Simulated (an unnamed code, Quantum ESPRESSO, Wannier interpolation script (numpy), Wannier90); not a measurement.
## CdAg: spin Hall conductivity from Wannier functions

Wanted: a Wannier model of CdAg with spin–orbit coupling and its spin Hall conductivity.

Program: the unnamed code. Level of theory: PBE, plane waves, spinors with spin–orbit coupling; Wannier interpolation. Results are calculated unless marked as measured.

Report form: the programs' logs are mostly left out.

## Step 1: The starting structure

It takes space group R-3m (No. 166, trigonal). Conventional cell: a = 3.021 Å, b = 3.021 Å, c = 14.350 Å, α = 90.00°, β = 90.00°, γ = 120.00°. Nearest to Cd lie 6 Ag at 2.96 Å and 6 Cd at 3.02 Å. Nearest to Ag lie 6 Cd at 2.96 Å and 6 Ag at 3.02 Å. Farther neighbours are not listed.

Coordinates:

```cif
data_structure
_symmetry_space_group_name_H-M 'R-3m:H'
_symmetry_Int_Tables_number 166
_cell_length_a 3.0214
_cell_length_b 3.0214
_cell_length_c 14.3502
_cell_angle_alpha 90.000
_cell_angle_beta 90.000
_cell_angle_gamma 120.000
_cell_volume 113.45
loop_
_atom_site_label
_atom_site_type_symbol
_atom_site_symmetry_multiplicity
_atom_site_Wyckoff_symbol
_atom_site_fract_x
_atom_site_fract_y
_atom_site_fract_z
_atom_site_occupancy
Cd1 Cd 3 b 0.66667 0.33333 0.83333 1
Ag1 Ag 3 a 0.00000 0.00000 0.00000 1
```

The cell is taken from the Materials Project. The cell comes from a database of computed structures and need not be a phase that has been made.

## Step 2: The state with spin–orbit coupling

A spin Hall current needs spin–orbit coupling here, so the states are spinors from the start. The run fixes the density and the energy scale for the windows of the Wannier step. A path through the zone is solved too, as a test for the model.

input.yaml

```yaml
crystal:
  lattice:
    - [1.5107047226, 0.8722057783, 4.7833891744]
    - [-1.5107047226, 0.8722057783, 4.7833891744]
    - [0.0, -1.7444115566, 4.7833891744]
  atoms:
    - { symbol: Cd, position: [0.5, 0.5, 0.5] }
    - { symbol: Ag, position: [0.0, 0.0, 0.0] }
kpoints:
  mp_grid: { grid: [8, 8, 8] }
  band_path:
    path:
      - [0.0, 0.0, 0.0]
      - [0.5, 0.5, 0.5]
      - [0.811167951, 0.188832049, 0.5]
      - [0.5, -0.188832049, 0.188832049]
      - [0.5, 0.0, 0.0]
      - [0.0, 0.0, 0.0]
    npoints: 15
scf:
  occupations: { method: fermi_dirac, width: 0.05 }
  n_extra_bands: 15
  max_iter: 120
hamiltonian:
  xc: pbe
magnetization:
  noncollinear: true
  spin_orbit: true
output:
  write_bands: true
  eigenvalues: true
checkpoint:
  write: ck
```

Started as:

```console
$ dft run input.yaml --threads 2 --pin off --max-ram 6144MiB --backend cpu --events-out ev --progress --plain --runs-dir out
```

Run time: 21 s. Hardware: 2 threads of Arm Neoverse V1, shared host; peak memory 0.54 GiB; 40 s of CPU time.

Read from the output:

```yaml
fermi_energy: 16.35 eV
```

The run, held to time reversal, converged; its Fermi energy lies at 16.35 eV on this program's zero.

## Step 3: Overlaps and projections

The dense sums are done on a tight-binding model made from this coarse mesh. The frozen window covers the Fermi energy, where the model has to be best; the outer window reaches high to give the trial orbitals states to project on.

Trial orbitals: Cd 5s, Cd 5p, Cd 4d, Ag 5s, Ag 5p and Ag 4d (36 spinor functions). The windows are counted from the Fermi energy of the run before: outer to 35.0 eV above it, frozen to 3.0 eV.

input.yaml, the sections that differ from step 2:

```yaml
kpoints:
  mp_grid: { grid: [8, 8, 8] }
checkpoint:
  read: ck
output:
  wannier:
    kmesh: [5, 5, 5]
    projections:
      - { species: Cd, l: s, shell: 5 }
      - { species: Cd, l: p, shell: 5 }
      - { species: Cd, l: d, shell: 4 }
      - { species: Ag, l: s, shell: 5 }
      - { species: Ag, l: p, shell: 5 }
      - { species: Ag, l: d, shell: 4 }
    seedname: w
    disentanglement: { window: [6.24, 51.41], frozen_window: [6.24, 19.35] }
# crystal, scf, hamiltonian, magnetization: as in step 2
```

Run time: 49 s. Hardware: 2 threads; peak memory 1 GiB; 92 s of CPU time.

The run wrote the overlaps, projections and energies for the next step.

## Step 4: Sums over the zone

The spin Berry curvature peaks sharply where spin–orbit coupling splits states near the Fermi energy, so the sum is repeated on finer meshes, and a temperature smooths the occupation step.

A script picks the subspace from the projections, lowers the spread by a short descent, and takes spin and orbital operators from the orthonormalised projections. Pairs of states closer than 0.02 eV are damped in the spin and orbital sums (the key broadening serves the optics alone). Meshes are rounded to multiples of the Wannier mesh, and the results are averaged over the point group, which imposes its zeros and equalities. The tops of the windows are set anew from the energies on the Wannier mesh. The key l_leaves_out drops the listed p shells from the orbital operator. 

berry.in

```
seed = w
model = projections
fermi_energy = 16.35487
temperature = 300
threads = 2
electrons = 23
meshes = 15 15 15  35 35 35  50 50 50
reduce_mesh = true
outer_window = 6.24 49.92
frozen_window = 6.24 19.35
subspace_iterations = 15
spread_steps = 150
start = atomic
l_leaves_out = 2 5  # p shells of the metals
broadening = 0.1
bands_file = bands.tsv
path = 0 0 0  0.5 0.5 0.5  0.81116795 0.18883205 0.5  0.5 -0.18883205 0.18883205  0.5 0 -0  0 0 0
check_window = 1.5
```

Started as:

```console
$ python berry.py berry.in
```

Run time: 54 s. Hardware: 2 threads; peak memory 0.63 GiB.

The model misses the run's bands near the Fermi energy by more than 50 meV r.m.s. or 400 meV, so its sums are not taken as properties.

Read from the output:

```
least singular value of the projections            : 0.1110
miss along the path near the Fermi energy, r.m.s.  : 0.08902 eV
miss along the path near the Fermi energy, largest : 0.1725 eV
```

## Step 5: Summary of results

```yaml
hall_conductivities: none obtained
```

**Reading.** No Hall value is taken from this chain: the model missed its limits, as told above.

[Logs and program files are shortened in this print: banners, set-up blocks, solver, clock and traceback lines can be left out without a mark of their own.]

[Logs are printed without paths, hosts, clocks, repeated set-up lines and the standing remarks that a program may print on its own settings, such as how far it seeks lower states.]

[Hosts, paths, dates, database ids (printed as entryN), source tags and the programs' standing remarks are cut or masked in the printed files.]

[Where a cell is said to come from a database of computed structures, the database is the Materials Project.]

[Lattice constants of own cells that a recipe calls measured were typed without a cited source.]

[This study's Quantum ESPRESSO runs used version 7.5.]
